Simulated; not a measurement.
# Decaying states in the gap of InGaP2, part 2 of 2

How good a tunnel barrier is InGaP2, and along which direction does it leak most?

unnamed code; PBE DFT, plane waves, PAW files (the session's first sound run).

So far, gap on path (eV): step 2 (band edges) 0.553.

## 5. Band edges at another level

This step: PBE DFT, plane waves, JTH PAW files (unnamed code).

The edges again with JTH files, at the same atoms.

Contents of input.yaml:

```yaml
crystal:
  lattice:
    - [2.0273717651, 1.1705036343, 6.6343427726]
    - [-2.0273717651, 1.1705036343, 6.6343427726]
    - [0.0, -2.3410072687, 6.6343427726]
  atoms:
    - { symbol: In, position: [0.499753, 0.499753, 0.499753] }
    - { symbol: Ga, position: [0.999781, 0.999781, 0.999781] }
    - { symbol: P, position: [0.880425, 0.880425, 0.880425] }
    - { symbol: P, position: [0.370042, 0.370042, 0.370042] }
kpoints:
  mp_grid: { grid: [7, 7, 7] }
  band_path: { path: [VBM, CBM], npoints: 30 }
scf:
  occupations: { method: fixed }
hamiltonian:
  xc: pbe
  pseudopotentials: { kind: paw, source: jth }
output:
  eigenvalues: true
```

Command:

```console
$ dft run input.yaml --threads 2 --pin off --max-ram 4096MiB --backend cpu --events-out ev --progress --plain --runs-dir out
```

Numbers of over 12 decimals in the logs are rounded to 6 here.

What it wrote:

```text
Warning: <dir> the checks of this In dataset prove no rule for summing its radial tables, as where they were carried onto another mesh than they were made on, and Gregory's rule is taken, under which a leading mesh point left out moves its sums only by what lay on the interval it spanned. That does not make them correct, and they differ from Quantum ESPRESSO's on this file; a re-export a fraction of a mesh step off can move them. hamiltonian.pseudopotentials.radial_quadrature: simpson_from_first_knot sums it by `pw.x`'s rule; on a PAW file no value gives `pw.x`'s numbers. What more to know: hamiltonian.pseudopotentials.radial_quadrature, in the input reference
Warning: <dir> the checks of this Ga dataset prove no rule for summing its radial tables, as where they were carried onto another mesh than they were made on, and Gregory's rule is taken, under which a leading mesh point left out moves its sums only by what lay on the interval it spanned. That does not make them correct, and they differ from Quantum ESPRESSO's on this file; a re-export a fraction of a mesh step off can move them. hamiltonian.pseudopotentials.radial_quadrature: simpson_from_first_knot sums it by `pw.x`'s rule; on a PAW file no value gives `pw.x`'s numbers. What more to know: hamiltonian.pseudopotentials.radial_quadrature, in the input reference
Warning: <dir> the checks of this P dataset prove no rule for summing its radial tables, as where they were carried onto another mesh than they were made on, and Gregory's rule is taken, under which a leading mesh point left out moves its sums only by what lay on the interval it spanned. That does not make them correct, and they differ from Quantum ESPRESSO's on this file; a re-export a fraction of a mesh step off can move them. hamiltonian.pseudopotentials.radial_quadrature: simpson_from_first_knot sums it by `pw.x`'s rule; on a PAW file no value gives `pw.x`'s numbers. What more to know: hamiltonian.pseudopotentials.radial_quadrature, in the input reference
basis.fft_grid_basis auto: the FFT boxes are laid along the combinations [[1, 0, -1], [0, 1, -1], [0, 0, 1]] of the cell's own vectors, 4.055, 4.055 and 7.035 Å long. The dense box has 128×128×225 points. Along the cell's own vectors, as sized, it would have 225×225×225, 3.09 times as many. Of the 6 symmetry operations that the crystal satisfies within crystal.symmetry.tolerance (time reversal apart; of a slab, those [...]
Engine: dft, aarch64-unknown-linux-gnu
Pseudopotentials: kind: paw
Pseudopotential: In, paw, valence charge 13, recommended cutoff 9000 eV (normal), In.paw
Pseudopotential: Ga, paw, valence charge 13, recommended cutoff 3600 eV (normal), Ga.paw
Pseudopotential: P, paw, valence charge 5, recommended cutoff 840 eV (normal), P.paw
Functional definition: PBE
  parameter kappa = 0.804
  parameter beta = 0.066725
  exchange = pbe_x(kappa = kappa, mu = beta*pi^2/3)
  correlation = pbe_c(beta = beta)
Error: memory limit exceeded: the `cold-start seed` phase needs 4.38 GiB against the run's memory maximum of 4.00 GiB; largest carriers: wavefunctions 2.64 GiB, plane-wave basis 0.63 GiB, ion tables 0.54 GiB, unmodelled-tail allowance 0.30 GiB, trial-orbital tables 0.13 GiB; a later phase of this entry needs more than this one; a spill directory would not be enough: with 44 of 44 wavefunction blocks spilled the largest phase would still need 4.08 GiB
with nothing else changed it takes a maximum of at least 4.39 GiB, with nothing to spare, and 4.83 GiB leaves up to a tenth: --max-ram 4.83GiB where that set the maximum, else more of the term that did, and with no share typed, where 4.83 GiB is over 0.88 of the host's memory or its container's limit, a share of 0.88 or more that holds the maximum too (--max-ram-frac F), where one does; The budget is ten elevenths of [...]
```

Wall time 9.7 s (2 threads of Arm Neoverse V2, shared host); peak memory 1.1 GiB.

The program refused the input before any cycle.

The program's message: “Error: memory limit exceeded: the `cold-start seed` phase needs 4.38 GiB against the run's memory maximum of 4.00 GiB; largest carriers: wavefunctions 2.64 GiB, plane-wave basis 0.63 GiB, ion tables 0 …”

## 6. A repeat with changed settings: scf.eigensolver.kind = "davidson"

This step: PBE DFT, plane waves, PAW files; complex bands by layer matching along the plane's normal; changed: scf.eigensolver.kind = "davidson" (unnamed code).

This run repeats an earlier one, its twin (the complex run, plane (001)), with one setting changed (scf.eigensolver.kind; files written aside). It is meant to test whether the numerical route changes the result or only the time. Where the input is shown as a difference, that is against the step before, not the twin.

Contents of input.yaml:

```yaml
crystal:
  lattice:
    - [4.0547435302, 0.0, 0.0]
    - [2.0273717651, 3.511510903, 0.0]
    - [2.0273717651, 1.1705036343, 6.6343427726]
  atoms:
    - { symbol: In, position: [0.499753, 0.499753, 0.500741] }
    - { symbol: Ga, position: [0.999781, 0.999781, 0.000657] }
    - { symbol: P, position: [0.880425, 0.880425, 0.358725] }
    - { symbol: P, position: [0.370042, 0.370042, 0.889874] }
kpoints:
  mp_grid: { grid: [7, 7, 7] }
scf:
  occupations: { method: fixed }
  eigensolver: { kind: davidson }
hamiltonian:
  xc: pbe
output:
  eigenvalues: true
  transmission:
    leads: [[0, 0]]
    kpoints: [[0.0, 0.0], [0.5, 0.0]]
    e_range: [-1.0, 1.55]
    de: 0.06
```

What it wrote:

```text
[...]
davidson cushion auto → on  (no smearing: the cushion is to keep the highest requested band from converging to the state above it; pin scf.eigensolver.cushion to override)
Crystal: 4 atoms, lattice volume = 94.462 Å³
Basis set: ecut = 420 eV, 1853 PW (Γ)
Bands: 22, of which v1, the nominal top of the filled ones, is band 18 counted from 1 (17 counted from 0)
Symmetry: 6 space group operations
[...]
k-points: 44 of 343 (time reversal used)
[...]
SCF iter   1: F=—  HF=-10893.415868 eV  |F-HF|=—  |Δ(HF+E_count)|=         —  Δρ=1.65e-3  dr2=6.43e-3  ethr=1.77e-3  ⟨swp⟩=9.0  Hψ=4787  notcnv=0
[...]
SCF iter   7: F=-10893.416797 eV  HF=-10893.416797 eV  |F-HF|=2.11e-8  |Δ(HF+E_count)|=   4.10e-7  Δρ=3.60e-6  dr2=1.63e-8  ethr=6.47e-10  ⟨swp⟩=4.0  Hψ=3060  notcnv=0
SCF 1 converged in 7 iterations: F = -10893.416797 eV  dr2 = 1.63e-8
[...]
transmission: 9 of 18 steps passed
transmission: 18 of 18 steps passed
SCF converged after 7 iterations
Free energy (F): -10893.416797 eV
[...]
Internal energy: -10893.416797 eV  (E = F + TS)
E sigma→0 (E₀):  -10893.416797 eV
Fermi energy:    6.640928 eV
[...]
--- Band table (eV; the first three rows and the last of 44) ---
  k-point 0: bands = [... 14 lower, 5.4825, 6.4665, 6.6409, 6.6409, 7.1935, 8.2467, 10.4577, 10.4577]
  k-point 1: bands = [... 14 lower, 5.5122, 5.7466, 6.5787, 6.5787, 7.5245, 8.4781, 10.5463, 10.5463]
  k-point 2: bands = [... 14 lower, 5.5918, 5.5918, 6.4303, 6.4303, 7.7047, 8.8414, 10.7455, 10.7455]
  k-point 43: bands = [... 14 lower, 3.2557, 3.6475, 4.6036, 4.8611, 8.9851, 9.3849, 11.0641, 11.5610]
--- Transmission ---
  basis      : 121 plane waves across, 9 finite elements along
  points     : 2, as listed
[...]
crystal 0  : P2In1Ga1, at the sites [0, 0], period 6.6343 Å: whole cells are its period
[...]
channels       : 0.000000e0 a spin
[...]
slowest decay  : 0.0558 /Å at (0.0000, 0.0000)
```

Run time: 16 s. Hardware: 2 threads; peak memory 0.4 GiB; 24 s of CPU time.

K parallel (0, 0); values up to 1.5 1/Å, a degenerate pair printed once or twice; energies at which all values exceed this have no row. Im kz of the slowest decaying states against energy, zero at the highest filled level on the SCF mesh:

| energy (eV) | decay 1 (Å⁻¹) | decay 2 (Å⁻¹) | decay 3 (Å⁻¹) | decay 4 (Å⁻¹) |
| --- | --- | --- | --- | --- |
| -1.00 | 1.17 | 1.19 | 1.33 | - |
| -0.82 | 0.152 | 1.12 | 1.18 | 1.36 |
| -0.64 | 0.171 | 1.07 | 1.16 | 1.40 |
| -0.46 | 0.120 | 1.01 | 1.14 | 1.45 |
| -0.28 | 0.955 | 1.13 | - | - |
| -0.10 | 0.0320 | 0.894 | 1.11 | - |
| 0.02 | 0.0477 | 0.0742 | 0.851 | 1.10 |
| 0.08 | 0.052 | 0.144 | 0.829 | 1.09 |
| 0.26 | 0.0558 | 0.244 | 0.761 | 1.08 |
| 0.44 | 0.0436 | 0.299 | 0.688 | 1.06 |
| 0.62 | 0.335 | 0.605 | 1.04 | 1.43 |
| 0.80 | 0.361 | 0.508 | 1.02 | 1.39 |
| 0.98 | 0.380 | 0.382 | 1.00 | 1.35 |
| 1.16 | 0.108 | 0.237 | 0.393 | 0.981 |
| 1.34 | 0.149 | 0.288 | 0.401 | 0.961 |
| 1.52 | 0.0795 | 0.337 | 0.406 | 0.940 |

K parallel (0, 0). The Re kz of states that move upwards by energy, zero at the highest filled level on the SCF mesh:

| energy (eV) | channel 1 (Å⁻¹) | channel 2 (Å⁻¹) | channel 3 (Å⁻¹) |
| --- | --- | --- | --- |
| -1.00 | -0.149 | 0.341 | 0.341 |
| -0.94 | -0.141 | - | - |
| -0.88 | -0.133 | - | - |
| -0.82 | -0.126 | - | - |
| -0.70 | -0.109 | - | - |
| -0.64 | -0.101 | - | - |
| -0.58 | -0.0923 | - | - |
| -0.52 | -0.0835 | - | - |
| -0.46 | -0.0742 | - | - |
| -0.40 | -0.0644 | - | - |
| -0.34 | -0.393 | -0.393 | -0.0538 |
| -0.28 | -0.330 | -0.330 | -0.0418 |
| -0.16 | -0.228 | -0.228 | - |
| -0.10 | -0.175 | -0.175 | - |
| -0.04 | -0.107 | -0.107 | - |
| 0.02 | - | - | - |
| 0.08 | - | - | - |
| 0.14 | - | - | - |
| 0.20 | - | - | - |
| 0.32 | - | - | - |
| 0.38 | - | - | - |
| 0.44 | - | - | - |
| 0.50 | - | - | - |
| 0.56 | 0.0130 | - | - |
| 0.62 | 0.0419 | - | - |
| 0.68 | 0.0619 | - | - |
| 0.80 | 0.102 | - | - |
| 0.86 | 0.125 | - | - |
| 0.92 | 0.153 | - | - |
| 0.98 | 0.190 | - | - |
| 1.04 | 0.243 | - | - |
| 1.10 | 0.327 | - | - |
| 1.16 | - | - | - |
| 1.22 | - | - | - |
| 1.34 | - | - | - |
| 1.40 | - | - | - |
| 1.46 | - | - | - |
| 1.52 | - | - | - |

K parallel (0.5, 0); values up to 1.5 1/Å, a degenerate pair printed once or twice; energies at which all values exceed this have no row. Im kz of the slowest decaying states against energy, zero at the highest filled level on the SCF mesh:

| energy (eV) | decay 1 (Å⁻¹) | decay 2 (Å⁻¹) | decay 3 (Å⁻¹) | decay 4 (Å⁻¹) |
| --- | --- | --- | --- | --- |
| -1.00 | 0.0568 | 0.264 | 0.894 | - |
| -0.82 | 0.0978 | 0.175 | 0.267 | 0.865 |
| -0.64 | 0.121 | 0.240 | 0.268 | 0.835 |
| -0.46 | 0.136 | 0.267 | 0.283 | 0.804 |
| -0.28 | 0.146 | 0.264 | 0.315 | 0.771 |
| -0.10 | 0.152 | 0.260 | 0.340 | 0.738 |
| 0.02 | 0.153 | 0.256 | 0.353 | 0.715 |
| 0.08 | 0.154 | 0.254 | 0.359 | 0.703 |
| 0.26 | 0.152 | 0.247 | 0.374 | 0.666 |
| 0.44 | 0.148 | 0.237 | 0.386 | 0.627 |
| 0.62 | 0.139 | 0.226 | 0.395 | 0.585 |
| 0.80 | 0.125 | 0.212 | 0.402 | 0.540 |
| 0.98 | 0.103 | 0.196 | 0.406 | 0.490 |
| 1.16 | 0.0632 | 0.175 | 0.409 | 0.435 |
| 1.34 | 0.150 | 0.370 | 0.410 | - |
| 1.52 | 0.114 | 0.294 | 0.409 | - |

The energy agrees with the twin's within 2e-6 eV and the result to the printed digits, after as many cycles: the change makes no difference here.

## 7. What came out

```
band gap                                         : 0.553 eV
least decay constant at mid-gap, normal to (001) : 0.0558 Å⁻¹
least decay constant on a mesh, normal to (001)  : 0.0554 Å⁻¹
```

In words: With PBE, the slowest decay at the wavevectors tried is κ = 0.0558 Å⁻¹, normal to (001). Through such a film the transmission near mid-gap falls as exp(−2κd), a factor of ten every 21 Å. A free electron under a barrier of half the gap would need a mass of 0.043 mₑ to decay at this rate. A semilocal functional narrows gaps, so real decay constants are likely larger.

[Logs are printed without paths, hosts, clocks, repeated set-up lines and the standing remarks that a program may print on its own settings, such as how far it seeks lower states.]

[Hosts, paths, dates, database ids (printed as entryN), source tags and the programs' standing remarks are cut or masked in the printed files.]
